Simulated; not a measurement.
# Si (Fd-3m): O_i (bond centre), q = 0, part 2 of 2

Wanted: the geometry of O_i (bond centre) at charge 0 in Si (Fd-3m), and the states that it brings. We take a cell of 216 host atoms with 1 O put in.

Plane-wave PAW DFT, LDA; relaxation and single points of a defect supercell.

So far. Step 2 (Geometry, LDA): Among the bonds that opened: Si109–Si105 2.34 to 3.19 Å.

## 3. Single point

Level of this step: plane-wave PAW DFT, LDA; single point of a neutral defect supercell on the structure relaxed with LDA.

This run also reports how far each state near the gap is spread.

q0.point/input.yaml

```yaml
crystal:
  checkpoint: "../q0.relax_smeared.run"
  host: checkpoint
basis:
  ecutwfc: 420
  xc_grid: 2
hamiltonian:
  xc: lda
kpoints:
  mp_grid: { grid: [1, 1, 1] }
scf:
  occupations: { method: fermi_dirac, width: 0.01 }
  max_iter: 100
output:
  forces: true
  eigenvalues: true
  charged_corrections:
    epsilon: 13.23
    static_epsilon: 13.23
    defect_position: [0.375, 0.375, 0.375]
  eigenstates: { localisation: true }
  populations: true
  band_densities: [{ bands: [v1, v1] }, { bands: [c1, c1] }]
  write_density: true
  write_potential: true
  volumetric_format: npy
checkpoint:
  write: "../q0.point.run"
  compress: false
  write_wavefunctions: false
  write_every: 100000
```

Run with:

```console
$ dft run input.yaml --threads 4 --pin off --max-ram 14131MiB --backend cpu --events-out ev --progress --plain --runs-dir out
```

Numbers of over 12 decimals in the logs are rounded to 6 here.

What it wrote:

```text
[...]
crystal.checkpoint: the structure is that of <dir>, a `relax` run, at its step 9: its result, under lda at a charge of 0 e; 217 atoms read, 0 with a starting moment; no density is read with it (checkpoint.read); crystal.structure_sha256 for this input is
[...]
Crystal: 217 atoms, lattice volume = 4256.168 Å³
Basis set: ecut = 420 eV, 83119 PW (Γ), exchange–correlation on 240×240×240 points (8 copies of the dense FFT grid, shifted against one another)
Bands: 652, of which v1, the nominal top of the filled ones, is band 435 counted from 1 (434 counted from 0)
Symmetry: 1 space group operations
[...]
k-points: 1
[...]
SCF iter   1: F=—  HF=-132020.211797 eV  |F-HF|=—  |Δ(HF+E_count)|=         —  Δρ=4.01e-3  dr2=4.47e-1  ethr=1.77e-3  ⟨swp⟩=6.0  Hψ=2992  notcnv=0  defer=142
[...]
SCF iter   9: F=-132020.088375 eV  HF=-132020.088375 eV  |F-HF|=1.11e-9  |Δ(HF+E_count)|=   1.05e-8  Δρ=1.45e-7  dr2=2.22e-9  ethr=1.15e-11  ⟨swp⟩=8.0  Hψ=3075  notcnv=0
SCF 1 converged in 9 iterations: F = -132020.088375 eV  dr2 = 2.22e-9
[...]
SCF converged after 9 iterations
Free energy (F): -132020.088375 eV
[...]
Internal energy: -132020.088375 eV  (E = F + TS)
E sigma→0 (E₀):  -132020.088375 eV
Fermi energy:    6.505260 eV
[...]
--- Forces (eV/Å), atoms counted from 1 ---
  atom   1  Si    -0.00019103     0.00032242    -0.00010122
  atom   2  Si    -0.00090989    -0.00085176    -0.00208072
  [... 13 atoms left out ...]
  atom  16  Si    -0.00337042    -0.00129144    -0.00061599
  [... 14 atoms left out ...]
  atom  31  Si    -0.00269108    -0.00088406    -0.00022340
  [... 46 atoms left out ...]
  atom  78  Si    -0.00126290    -0.00267619    -0.00346397
  [... 5 atoms left out ...]
  atom  84  Si    -0.00098235     0.00166854     0.00206367
  [... 20 atoms left out ...]
  atom 105  Si     0.00227622    -0.00549188    -0.00246067
  atom 106  Si     0.00014301     0.00313306     0.00100257
  atom 107  Si     0.00098584     0.00084671     0.00107805
  atom 108  Si     0.00039507     0.00156642    -0.00037856
  atom 109  Si     0.00388299    -0.00299679     0.00197873
  [... 107 atoms left out ...]
  atom 217  O      0.00529649     0.00625077     0.00568613
  max |Σ_I F_I| component: 7.40e-6 eV/Å
--- Band table (eV) ---
[...]
--- Löwdin populations: 217 sites ---
  site symbol       q [e]
     0     Si      3.9634
     1     Si      3.9617
  [... 13 atoms left out ...]
    15     Si      3.9962
  [... 14 atoms left out ...]
    30     Si      4.0088
  [... 46 atoms left out ...]
    77     Si      3.9806
  [... 5 atoms left out ...]
    83     Si      3.9589
  [... 20 atoms left out ...]
   104     Si      3.4317
   105     Si      4.0084
   106     Si      3.9800
   107     Si      3.9974
   108     Si      3.4317
  [... 107 atoms left out ...]
   216      O      6.7497
  spilling = 0.009208 (of n_electrons = 870.000000)
--- Band densities, each state counted as filled ---
  window                                       electrons  max residual (eV)  cut levels
  bands: [v1, v1]                               2.000000             3.1e-9           1
  bands: [c1, c1]                               2.000000             1.0e-4           0
```

It took 3 min on 4 threads of Arm Neoverse V1, shared host; peak memory 6.5 GiB; 12 min of CPU time.

States next to the filling edge at the first k-point, on the run's own zero (eigenstates.tsv). The participation number counts the atoms that a state is spread over, of 217; bands count from 0.

```csv
spin,band,energy (eV),occupation,participation,largest share on,share
both,429,5.675,2.00,148.6,Si204,0.02
both,430,5.714,2.00,146.4,Si111,0.01
both,431,5.718,2.00,145.3,Si12,0.01
both,432,6.213,2.00,211.7,Si87,0.01
both,433,6.236,2.00,215.9,Si142,0.01
both,434,6.236,2.00,215.9,Si208,0.01
both,435,6.768,0.00,197.6,Si105,0.01
both,436,6.810,0.00,207.0,Si215,0.01
both,437,6.810,0.00,205.5,Si196,0.01
both,438,6.816,0.00,191.1,Si211,0.01
both,439,6.817,0.00,178.1,Si167,0.01
```

Under LDA at the zone centre alone, the highest filled state is spread over 216 of 217 atoms, and the lowest empty one, 0.53 eV above it, is spread over 198 of 217 atoms.

Valence electrons by atom (Löwdin), nearest atoms first, with the excess over far atoms of the same element, which can also hold differences between inequivalent host sites (the log counts sites from 0):

```csv
atom,distance from the centre (Å),electrons,excess
O217,0.30,6.750,-
Si105,1.59,3.432,-0.532
Si109,1.60,3.432,-0.532
Si31,3.03,4.009,0.045
Si106,3.04,4.008,0.045
Si16,3.08,3.996,0.033
Si108,3.08,3.997,0.034
Si78,3.12,3.981,0.017
```

Smooth density of the highest filled band in the ac plane at fractional y = 0.375, through the centre, with atoms of O within 0.45 Å of it.

Values in units of 1e-3 Å⁻³, 13 rows by 16 columns, each cell a mean:
```
0.5 0.0 0.1 0.3 2.1 1.1 0.1 0.1 0.1 1.4 1.9 0.2 0.0 0.1 0.7 2.5
0.0 0.1 0.2 0.0 0.3 0.1 0.0 0.3 0.1 0.2 0.2 0.0 0.2 0.2 0.1 0.3
0.1 1.4 1.9 0.2 0.1 0.1 0.6 2.2 0.5 0.1 0.1 0.2 2.1 1.4 0.1 0.1
0.0 0.4 0.4 0.0 0.1 0.1 0.2 0.6 0.1 0.1 0.2 0.1 0.5 0.2 0.0 0.1
0.5 0.0 0.0 0.2 1.7 1.1 0.1 0.1 0.1 1.0 2.0 0.2 0.1 0.0 0.5 2.1
0.1 0.0 0.1 0.1 0.9 0.3 0.0 0.1 0.0 0.4 0.6 0.0 0.1 0.0 0.3 0.9
0.1 0.8 1.4 0.1 0.0 0.0 0.2 1.4 0.5 0.1 0.1 0.1 1.4 0.9 0.1 0.1
0.1 0.9 0.9 0.1 0.0 0.0 0.2 0.7 0.2 0.0 0.1 0.2 1.3 0.5 0.0 0.1
0.3 0.1 0.1 0.1 0.7 0.5 0.1 0.0 0.0 0.6 1.1 0.1 0.1 0.0 0.2 1.2
0.3 0.0 0.1 0.2 1.4 0.6 0.0 0.0 0.1 1.2 1.3 0.1 0.1 0.1 0.6 1.8
0.0 0.3 0.6 0.0 0.1 0.0 0.1 0.8 0.2 0.1 0.1 0.0 0.6 0.4 0.0 0.1
0.1 1.3 1.6 0.1 0.1 0.1 0.7 2.1 0.4 0.0 0.1 0.3 2.0 1.0 0.1 0.1
0.1 0.1 0.1 0.0 0.4 0.2 0.1 0.2 0.0 0.2 0.4 0.0 0.2 0.1 0.1 0.5
```
Columns run along a (16.2 Å), rows up along c (16.2 Å). Atoms in or near the plane, at fractional coordinates: O at (0.39, 0.38).

Smooth density of the lowest empty band in the ac plane at fractional y = 0.375, through the centre, with atoms of O within 0.45 Å of it.

Ten steps, logarithmic in the rise over the least value, from '0' (0.01 × 1e-3 Å⁻³) to '9' (1.28 × 1e-3 Å⁻³), each cell a mean:
```
40245665531466522456777652355224678887642676
24677765303543456788877642433467888876415764
67788765202467788899886421356778888775312345
87776653466788888887764345677777655443556778
87533322688888876533432466777653246533788888
63356642688887643567751567766414677624788887
26887623677764257888632566542256765236788875
57875235665423578764235654245666422467776531
55423456654256544234567764367641256677764245
22456665532443345677777775344324667665423433
66677765434677778888888888777666666643113455
76655554678899988877776899888765433323567777
64235425899999987654456899887532565426888887
42677625899999875432246888875247876347899886
37887415789998738984367887641578863267888763
68864246777766527754678876324677524678887532
66424567765443455678888875256532467788875356
32367787753553467899988763433335778887643555
45678899886556778899987643456667788876301223
65556788999887777777776556677766556554444556
53256636999987764334324677776532444225777776
32688853788876425677634677764157775336888776
15787633566642478886414666522688852367787653
34432245553245677642356664135666335777765222
```
Columns run along a (16.2 Å), rows up along c (16.2 Å). Atoms in or near the plane, at fractional coordinates: O at (0.39, 0.38).

Electrostatic potential energy in the ac plane at fractional y = 0.375, through the centre, with atoms of O within 0.45 Å of it. With pseudopotentials it is smooth inside the atoms' cores, unlike the true potential.

Ten even steps from '0' (-21 eV) to '9' (10 eV), each cell a mean:
```
35899999987775336899999987765347899999987764
88999999862147889999999741157889999998731268
99999987764357999999877753368999999877653478
99998731268889999998621478899999998511578899
99877742478999999877642579999998777633689999
97411578899999987312688999999986213788999999
77533689999998777534789999998776435799999987
14788999999974115788999999974015789999999862
35799999987775336899999987765347899999987764
88999999862137889999999862147889999998731268
99999987763257999999875665568999999877743478
99998731268889999998620158899999997511578899
99877742478999999877753479999998777533689999
97411578899999998655688999999986214788999999
77533689999999960016899999998776435799999987
14788999999987762249999999873026889999999862
35799999988776678999999987764247899999987764
89999999852147889999999741157889999998731268
99999987752258999999877753368999999877743478
99998731467889999998521478899999997411578899
99877642479999999877643589999998777533689999
97412578899999987312688999999986214788999999
77523689999998776424789999998776435799999987
14788999999975115788999999873126889999999862
```
Columns run along a (16.2 Å; values clipped at the 3rd and 97th percentile), rows up along c (16.2 Å). Atoms in or near the plane, at fractional coordinates: O at (0.39, 0.38).

From the caveats of place-levels on the LDA run of this state at the zone centre alone, each cut to its opening words:

- charge 0: its only k-point is the zone centre, where a defect's energies can be off by tenths of an eV or more

## 4. Results

| Property | Result |
| --- | --- |
| charge | 0 |
| total moment | none, the run has no spin polarisation |
| energy gained in the first finished relaxation of this state as set up | 14.50 eV, from the start as set up |
| largest displacement from the places given at the start | 0.43 Å |
| neighbours of O217 | Si 1.62, Si 1.62, Si 2.93, Si 2.94, Si 3.09, Si 3.10 Å |
| highest filled state at the first k-point | spread over 216 of 217 atoms |
| lowest empty state at the first k-point | 0.53 eV above it, spread over 198 of 217 atoms |

**Reading.** At charge 0 the cell relaxes by 14.50 eV from its start (a figure that depends in part on that start) in its first finished relaxation; after the last one (LDA) atoms stand up to 0.43 Å from the places given at the start; at the first k-point the highest filled state is spread over 216 of 217 atoms and the lowest empty one lies 0.53 eV above it. place-levels (LDA) holds charge 0 at 0 μB (lowest) and 2 μB (0.51 eV over the lowest). The energy fell by 14.503 eV from the randomly displaced start; against the sites as typed, Si105 ends farthest off, by 0.43 Å, once the mean shift is taken out. Keep in mind: LDA makes the gap too small and tends to spread out bound carriers.

[Logs are printed without paths, hosts, clocks, repeated set-up lines and the standing remarks that a program may print on its own settings, such as how far it seeks lower states.]

[Hosts, paths, dates, database ids (printed as entryN), source tags and the programs' standing remarks are cut or masked in the printed files.]

[A defect's name tells the site on which it was built; relaxed atoms can leave that site.]

[For some hosts the program warned that the k-mesh of the response run may be too coarse for force constants and the static dielectric constant; such warnings are not shown here.]
